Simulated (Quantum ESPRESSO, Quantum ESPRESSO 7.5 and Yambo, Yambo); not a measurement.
## MoSeS (2H monolayer (Janus)): G0W0 with Yambo, start to end

How does a plane-wave GW calculation on MoSeS (2H monolayer (Janus)) run from the first input to the gap?

Program: Quantum ESPRESSO 7.5 and Yambo 5.3.0. Level of theory: PBE and many-body steps on it, plane waves. Results are calculated unless marked as measured.

**Experimental background.**

- Gap 1.755 eV: optical gap, A-exciton transition energy from PL; photoluminescence; 77 K; monolayer (exfoliated MoSe2 monolayer thermally sulfurized at 800 C) on SiO2/Si (“Lifetime of Excitons in Janus Monolayer MoSSe Prepared from Exfoliated MoSe2”, 2021, arxiv:2112.11211).

### 1. Set-up

The cell holds 3 atoms: 1 Mo, 1 S and 1 Se. Cell: a = 3.252 Å, b = 3.252 Å, c = 16.000 Å, α = 90.0°, β = 90.0°, γ = 120.0°. Vacuum lies along c.

The structure was relaxed with PBE. The runs that relaxed it are not among those shown.

### 2. Ground state

This step: Quantum ESPRESSO 7.5; DFT, PBE, plane waves, norm-conserving pseudopotentials.

The ground-state density comes first.

pw.in

```
&control
  calculation = 'scf'
  prefix = 'x'
  outdir = 'o'
  pseudo_dir = 'pseudo'
/
&system
  ibrav = 0
  nat = 3
  ntyp = 3
  ecutwfc = 104.0
  nbnd = 27
  force_symmorphic = .true.
/
&electrons
  conv_thr = 1e-10
  electron_maxstep = 80
  mixing_beta = 0.5
/
ATOMIC_SPECIES
  Mo 95.95 Mo.upf
  S 32.06 S.upf
  Se 78.971 Se.upf
CELL_PARAMETERS angstrom
  3.2520931010 -0.0000000003 0.0000000000
  -1.6260465503 2.8163952411 0.0000000000
  0.0000000000 0.0000000000 16.0000000000
ATOMIC_POSITIONS crystal
  Mo 0.3333333333 0.6666666667 0.5036921124
  S 0.6666666667 0.3333333333 0.5991880440
  Se 0.6666666667 0.3333333333 0.3971198436
K_POINTS automatic
  12 12 1 0 0 0
```

The run is started by

```bash
OMP_NUM_THREADS=1 mpirun -n 4 pw.x -nk 4 -in pw.in > pw.out
```

What it wrote:

```text
Program PWSCF v.7.5 starts

     This program is part of the open-source Quantum ESPRESSO suite
     for quantum simulation of materials; please cite
         "P. Giannozzi et al., J. Phys.:Condens. Matter 21 395502 (2009);
         "P. Giannozzi et al., J. Phys.:Condens. Matter 29 465901 (2017);
         "P. Giannozzi et al., J. Chem. Phys. 152 154105 (2020);
     in publications or presentations arising from this work. More details at
     Message from routine setup:
     using ibrav=0 with symmetry is DISCOURAGED, use correct ibrav instead

     G-vector sticks info

     bravais-lattice index     =            0
     lattice parameter (alat)  =       6.1456  a.u.
     unit-cell volume          =     988.9473 (a.u.)^3
     number of atoms/cell      =            3
     number of atomic types    =            3
     number of electrons       =        44.00
     number of Kohn-Sham states=           27
     kinetic-energy cutoff     =     104.0000  Ry
     charge density cutoff     =     416.0000  Ry
     scf convergence threshold =      1.0E-10
     mixing beta               =       0.5000
     number of iterations used =            8  plain     mixing
     Exchange-correlation= PBE
                           (   1   4   3   4   0   0   0)

     celldm(1)=   6.145565  celldm(2)=   0.000000  celldm(3)=   0.000000
     celldm(4)=   0.000000  celldm(5)=   0.000000  celldm(6)=   0.000000

     crystal axes: (cart. coord. in units of alat)
               a(1) = (   1.000000  -0.000000   0.000000 )
               a(2) = (  -0.500000   0.866025   0.000000 )
               a(3) = (   0.000000   0.000000   4.919908 )

     reciprocal axes: (cart. coord. in units 2 pi/alat)
               b(1) = (  1.000000  0.577350 -0.000000 )
               b(2) = (  0.000000  1.154701 -0.000000 )
               b(3) = ( -0.000000 -0.000000  0.203256 )
     Pseudo is Norm-conserving + core correction, Zval = 14.0
     Generated using ONCVPSP code by D. R. Hamann
     Using radial grid of 1640 points,  6 beta functions with:
     Pseudo is Norm-conserving + core correction, Zval =  6.0
     Generated using ONCVPSP code by D. R. Hamann
     Using radial grid of 1146 points,  6 beta functions with:
     Pseudo is Norm-conserving + core correction, Zval = 24.0
     Generated using ONCVPSP code by D. R. Hamann
     Using radial grid of 1214 points,  6 beta functions with:
     Mo               14.00    95.95000     Mo( 1.00)
     S                 6.00    32.06000     S ( 1.00)
     Se               24.00    78.97100     Se( 1.00)

      6 Sym. Ops. (no inversion) found

   Cartesian axes

     site n.     atom                  positions (alat units)
         1        Mo     tau(   1) = (  -0.0000000   0.5773503   2.4781190  )
         2        S      tau(   2) = (   0.5000000   0.2886751   2.9479503  )
         3        Se     tau(   3) = (   0.5000000   0.2886751   1.9537932  )

     number of k points=    19
                       cart. coord. in units 2pi/alat
        k(    1) = (   0.0000000   0.0000000   0.0000000), wk =   0.0138889
        k(    2) = (   0.0000000   0.0962250   0.0000000), wk =   0.0833333
        k(    3) = (   0.0000000   0.1924501   0.0000000), wk =   0.0833333
        k(    4) = (   0.0000000   0.2886751   0.0000000), wk =   0.0833333
        k(    5) = (   0.0000000   0.3849002   0.0000000), wk =   0.0833333
        k(    6) = (   0.0000000   0.4811252   0.0000000), wk =   0.0833333
        k(    7) = (  -0.0000000  -0.5773503   0.0000000), wk =   0.0416667
        k(    8) = (   0.0833333   0.1443376   0.0000000), wk =   0.0833333
        k(    9) = (   0.0833333   0.2405626   0.0000000), wk =   0.1666667
        k(   10) = (   0.0833333   0.3367877   0.0000000), wk =   0.1666667
     [... 7 further rows ...]
        k(   18) = (   0.2500000   0.5292377   0.0000000), wk =   0.1666667
        k(   19) = (   0.3333333   0.5773503   0.0000000), wk =   0.0277778

     Dense  grid:   141473 G-vectors     FFT dimensions: (  40,  40, 200)

     Initial potential from superposition of free atoms

     starting charge      43.9985, renormalised to      44.0000
     Starting wfcs are   27 randomized atomic wfcs

     per-process dynamical memory:   120.5 Mb

     Self-consistent Calculation

     iteration #  1     ecut=   104.00 Ry     beta= 0.50

     Threshold (ethr) on eigenvalues was too large:
     Diagonalizing with lowered threshold

     total energy              =    -839.16284734 Ry
     estimated scf accuracy    <       0.39938026 Ry

     iteration #  2     ecut=   104.00 Ry     beta= 0.50

     total energy              =    -839.07944780 Ry
     estimated scf accuracy    <       1.65259298 Ry

     iteration #  3     ecut=   104.00 Ry     beta= 0.50

     total energy              =    -839.32310464 Ry
     estimated scf accuracy    <       0.04627052 Ry

     iteration #  4     ecut=   104.00 Ry     beta= 0.50

     total energy              =    -839.32624095 Ry
     estimated scf accuracy    <       0.00281280 Ry

     iteration #  5     ecut=   104.00 Ry     beta= 0.50

     total energy              =    -839.32665752 Ry
     estimated scf accuracy    <       0.00278049 Ry

     iteration #  6     ecut=   104.00 Ry     beta= 0.50

     total energy              =    -839.32676748 Ry
     estimated scf accuracy    <       0.00053809 Ry

     iteration #  7     ecut=   104.00 Ry     beta= 0.50

     total energy              =    -839.32684090 Ry
     estimated scf accuracy    <       0.00000568 Ry

     iteration #  8     ecut=   104.00 Ry     beta= 0.50

     total energy              =    -839.32684255 Ry
     estimated scf accuracy    <       0.00000044 Ry

     iteration #  9     ecut=   104.00 Ry     beta= 0.50

     total energy              =    -839.32684265 Ry
     estimated scf accuracy    <       0.00000014 Ry

     iteration # 10     ecut=   104.00 Ry     beta= 0.50

     total energy              =    -839.32684268 Ry
     estimated scf accuracy    <       0.00000001 Ry

     iteration # 11     ecut=   104.00 Ry     beta= 0.50

     total energy              =    -839.32684268 Ry
     estimated scf accuracy    <          8.9E-10 Ry

     iteration # 12     ecut=   104.00 Ry     beta= 0.50

     End of self-consistent calculation

          k = 0.0000 0.0000 0.0000 ( 17583 PWs)   bands (ev):

  -206.5833-146.0844-146.0844-146.0279 -59.6954 -46.2792 -46.2792 -46.2296
   -46.2296 -46.2123 -33.8360 -33.6495 -33.6495 -13.0256 -11.7428  -4.2915
    -1.3015  -1.3015  -0.7310  -0.0412  -0.0412   1.1497   3.9510   3.9510
     4.2748   4.2748   5.7383

          k = 0.0000 0.0962 0.0000 ( 17629 PWs)   bands (ev):

  -206.5833-146.0844-146.0844-146.0279 -59.6935 -46.2792 -46.2789 -46.2298
   -46.2297 -46.2121 -33.8319 -33.6698 -33.6541 -12.9289 -11.6953  -4.1768
    -1.5634  -1.2257  -0.9553  -0.1733   0.0547   1.1126   3.7703   3.8995
     4.0382   4.2134   5.9125

          k = 0.0000 0.1925 0.0000 ( 17639 PWs)   bands (ev):

  -206.5833-146.0844-146.0844-146.0279 -59.6884 -46.2792 -46.2780 -46.2300
   -46.2298 -46.2116 -33.8206 -33.7250 -33.6668 -12.6526 -11.5604  -3.8782
    -2.1144  -1.4880  -1.0917  -0.3985   0.0265   0.9085   3.2739   3.7060
     3.7940   4.5061   6.3188

          k = 0.0000 0.2887 0.0000 ( 17659 PWs)   bands (ev):

     [... further k-points ...]

     highest occupied, lowest unoccupied level (ev):     1.1497    2.7094

!    total energy              =    -839.32684268 Ry
     estimated scf accuracy    <          2.7E-11 Ry

     The total energy is the sum of the following terms:
     one-electron contribution =   -2617.50540576 Ry
     hartree contribution      =    1277.51014310 Ry
     xc contribution           =     -84.68181272 Ry
     ewald contribution        =     585.35023271 Ry

     convergence has been achieved in  12 iterations

     XML data file, charge density, pseudopotentials, collected wavefunctions

=------------------------------------------------------------------------------=
   JOB DONE.
=------------------------------------------------------------------------------=
```

Elapsed: 50 s, on 4 MPI ranks of Arm Neoverse V1, shared host; peak memory 0.76 GiB.

This step gave:

```
total energy               : -11419.6235 eV
gap                        : 1.560 eV
k of the valence top       : 0, 0, 0
k of the conduction bottom : 0.3333, 0.3333, 0
least direct gap           : 1.566 eV
```

The gap is indirect, with the least direct gap 0.006 eV higher.

### 3. Bands along the symmetry lines

Levels along a band path, at the cheap level, show where the edges lie and whether the meshes to come will hold them.

pw.in

```
&control
  calculation = 'bands'
  prefix = 'x'
  outdir = 'o'
  pseudo_dir = 'pseudo'
/
&system
  ibrav = 0
  nat = 3
  ntyp = 3
  ecutwfc = 104.0
  nbnd = 28
  force_symmorphic = .true.
/
&electrons
  conv_thr = 1e-9
  electron_maxstep = 80
  diago_full_acc = .true.
  diago_thr_init = 5e-6
/
ATOMIC_SPECIES
  Mo 95.95 Mo.upf
  S 32.06 S.upf
  Se 78.971 Se.upf
CELL_PARAMETERS angstrom
  3.2520931010 -0.0000000003 0.0000000000
  -1.6260465503 2.8163952411 0.0000000000
  0.0000000000 0.0000000000 16.0000000000
ATOMIC_POSITIONS crystal
  Mo 0.3333333333 0.6666666667 0.5036921124
  S 0.6666666667 0.3333333333 0.5991880440
  Se 0.6666666667 0.3333333333 0.3971198436
K_POINTS crystal
  25
  0.00000000 0.00000000 0.00000000 1
  0.06250000 0.00000000 0.00000000 1
  0.12500000 0.00000000 0.00000000 1
  0.18750000 0.00000000 0.00000000 1
  0.25000000 0.00000000 0.00000000 1
  0.31250000 0.00000000 0.00000000 1
  0.37500000 0.00000000 0.00000000 1
  0.43750000 0.00000000 0.00000000 1
  0.50000000 0.00000000 0.00000000 1
  0.47916667 0.04166667 0.00000000 1
  0.45833333 0.08333333 0.00000000 1
  0.43750000 0.12500000 0.00000000 1
  0.41666666 0.16666666 0.00000000 1
  0.39583333 0.20833333 0.00000000 1
  0.37500000 0.25000000 0.00000000 1
  0.35416666 0.29166666 0.00000000 1
  0.33333333 0.33333333 0.00000000 1
  0.29166666 0.29166666 0.00000000 1
  0.25000000 0.25000000 0.00000000 1
  0.20833333 0.20833333 0.00000000 1
  0.16666666 0.16666666 0.00000000 1
  0.12500000 0.12500000 0.00000000 1
  0.08333333 0.08333333 0.00000000 1
  0.04166667 0.04166667 0.00000000 1
  0.00000000 0.00000000 0.00000000 1
```

What it wrote:

```text
[banner, memory and clock lines left out]
Program PWSCF v.7.5 starts

     Atomic positions and unit cell read from directory:
     o/x.save/

     Message from routine setup:
     using ibrav=0 with symmetry is DISCOURAGED, use correct ibrav instead

     G-vector sticks info

     bravais-lattice index     =            0
     lattice parameter (alat)  =       6.1456  a.u.
     unit-cell volume          =     988.9473 (a.u.)^3
     number of atoms/cell      =            3
     number of atomic types    =            3
     number of electrons       =        44.00
     number of Kohn-Sham states=           28
     kinetic-energy cutoff     =     104.0000  Ry
     charge density cutoff     =     416.0000  Ry
     Exchange-correlation= PBE
                           (   1   4   3   4   0   0   0)

     celldm(1)=   6.145565  celldm(2)=   0.000000  celldm(3)=   0.000000
     celldm(4)=   0.000000  celldm(5)=   0.000000  celldm(6)=   0.000000

     crystal axes: (cart. coord. in units of alat)
               a(1) = (   1.000000  -0.000000   0.000000 )
               a(2) = (  -0.500000   0.866025   0.000000 )
               a(3) = (   0.000000   0.000000   4.919908 )

     reciprocal axes: (cart. coord. in units 2 pi/alat)
               b(1) = (  1.000000  0.577350 -0.000000 )
               b(2) = (  0.000000  1.154701 -0.000000 )
               b(3) = ( -0.000000 -0.000000  0.203256 )
     Pseudo is Norm-conserving + core correction, Zval = 14.0
     Generated using ONCVPSP code by D. R. Hamann
     Using radial grid of 1640 points,  6 beta functions with:
     Pseudo is Norm-conserving + core correction, Zval =  6.0
     Generated using ONCVPSP code by D. R. Hamann
     Using radial grid of 1146 points,  6 beta functions with:
     Pseudo is Norm-conserving + core correction, Zval = 24.0
     Generated using ONCVPSP code by D. R. Hamann
     Using radial grid of 1214 points,  6 beta functions with:
     Mo               14.00    95.95000     Mo( 1.00)
     S                 6.00    32.06000     S ( 1.00)
     Se               24.00    78.97100     Se( 1.00)

      6 Sym. Ops. (no inversion) found

   Cartesian axes

     site n.     atom                  positions (alat units)
         1        Mo     tau(   1) = (  -0.0000000   0.5773503   2.4781190  )
         2        S      tau(   2) = (   0.5000000   0.2886751   2.9479503  )
         3        Se     tau(   3) = (   0.5000000   0.2886751   1.9537932  )

     number of k points=    25
                       cart. coord. in units 2pi/alat
        k(    1) = (   0.0000000   0.0000000   0.0000000), wk =   0.0800000
        k(    2) = (   0.0625000   0.0360844   0.0000000), wk =   0.0800000
        k(    3) = (   0.1250000   0.0721688   0.0000000), wk =   0.0800000
[...]
[... 13 further rows ...]
        k(   24) = (   0.0416667   0.0721688   0.0000000), wk =   0.0800000
        k(   25) = (   0.0000000   0.0000000   0.0000000), wk =   0.0800000

     Dense  grid:   141473 G-vectors     FFT dimensions: (  40,  40, 200)

     The potential is recalculated from file :
     o/x.save/charge-density

     Starting wfcs are   27 randomized atomic wfcs +    1 random wfcs

     Band Structure Calculation

     End of band structure calculation

          k = 0.0000 0.0000 0.0000 ( 17583 PWs)   bands (ev):

  -206.5832-146.0844-146.0844-146.0278 -59.6953 -46.2792 -46.2792 -46.2296
   -46.2296 -46.2122 -33.8360 -33.6494 -33.6494 -13.0256 -11.7428  -4.2915
    -1.3014  -1.3014  -0.7309  -0.0411  -0.0411   1.1497   3.9510   3.9510
     4.2748   4.2748   5.7383   6.5017

          k = 0.0625 0.0361 0.0000 ( 17625 PWs)   bands (ev):

  -206.5832-146.0844-146.0844-146.0278 -59.6942 -46.2792 -46.2790 -46.2297
   -46.2296 -46.2121 -33.8336 -33.6610 -33.6520 -12.9709 -11.7159  -4.2262
[...]
4.0360   4.2221   5.8426   6.5786

          k = 0.1250 0.0722 0.0000 ( 17645 PWs)   bands (ev):

  -206.5832-146.0844-146.0844-146.0278 -59.6912 -46.2792 -46.2785 -46.2298
[...]
3.9512   4.3246   6.0905   6.8010

[...]
k = 0.0417 0.0722 0.0000 ( 17632 PWs)   bands (ev):

  -206.5832-146.0844-146.0844-146.0278 -59.6939 -46.2792 -46.2789 -46.2297
[...]
4.0450   4.2109   5.8736   6.6038

          k = 0.0000 0.0000 0.0000 ( 17583 PWs)   bands (ev):

  -206.5832-146.0844-146.0844-146.0278 -59.6953 -46.2792 -46.2792 -46.2296
   -46.2296 -46.2122 -33.8360 -33.6494 -33.6494 -13.0256 -11.7428  -4.2915
    -1.3014  -1.3014  -0.7309  -0.0411  -0.0411   1.1497   3.9510   3.9510
     4.2748   4.2748   5.7383   6.5017

     XML data file, pseudopotentials, collected wavefunctions
```

It took 17 s on 4 MPI ranks; peak memory 0.54 GiB; 67 s of CPU time.

This step gave:

```yaml
gap: 1.560 eV
k_of_the_valence_top: 0, 0, 0
k_of_the_conduction_bottom: 0.3333, 0.3333, 0
least_direct_gap: 1.566 eV
```

The gap is 1.560 eV, as in the run before at this level.

Electronic bands along the path, in eV, zero at the top of the highest filled band:

```csv
point,band 19,band 20,band 21,band 22,band 23,band 24,band 25,band 26
Γ,-1.88,-1.19,-1.19,0.00,2.80,2.80,3.13,3.13
halfway,-2.38,-1.44,-1.40,-0.64,1.93,2.33,2.81,3.72
M,-2.95,-1.86,-0.76,-0.61,2.07,2.49,3.68,4.16
halfway,-3.03,-2.28,-1.86,-0.24,1.96,2.78,3.32,4.14
K,-3.45,-2.87,-2.09,-0.01,1.56,2.84,3.30,4.59
halfway,-3.01,-1.78,-1.15,-0.59,1.73,2.30,2.61,4.00
Γ,-1.88,-1.19,-1.19,0.00,2.80,2.80,3.13,3.13
```

(Part 1 of 3 ends here.)

[Paths, hosts, dates, memory and timing lines, banners, echoed tables and standing remarks are left out of the program output.]

[Logs are printed without paths, hosts, clocks, repeated set-up lines and the standing remarks that a program may print on its own settings, such as how far it seeks lower states.]

[Runs of the session that timed out or met a known fault of the program may be left out.]

[Hosts, paths, dates, database ids (printed as entryN), source tags and the programs' standing remarks are cut or masked in the printed files.]
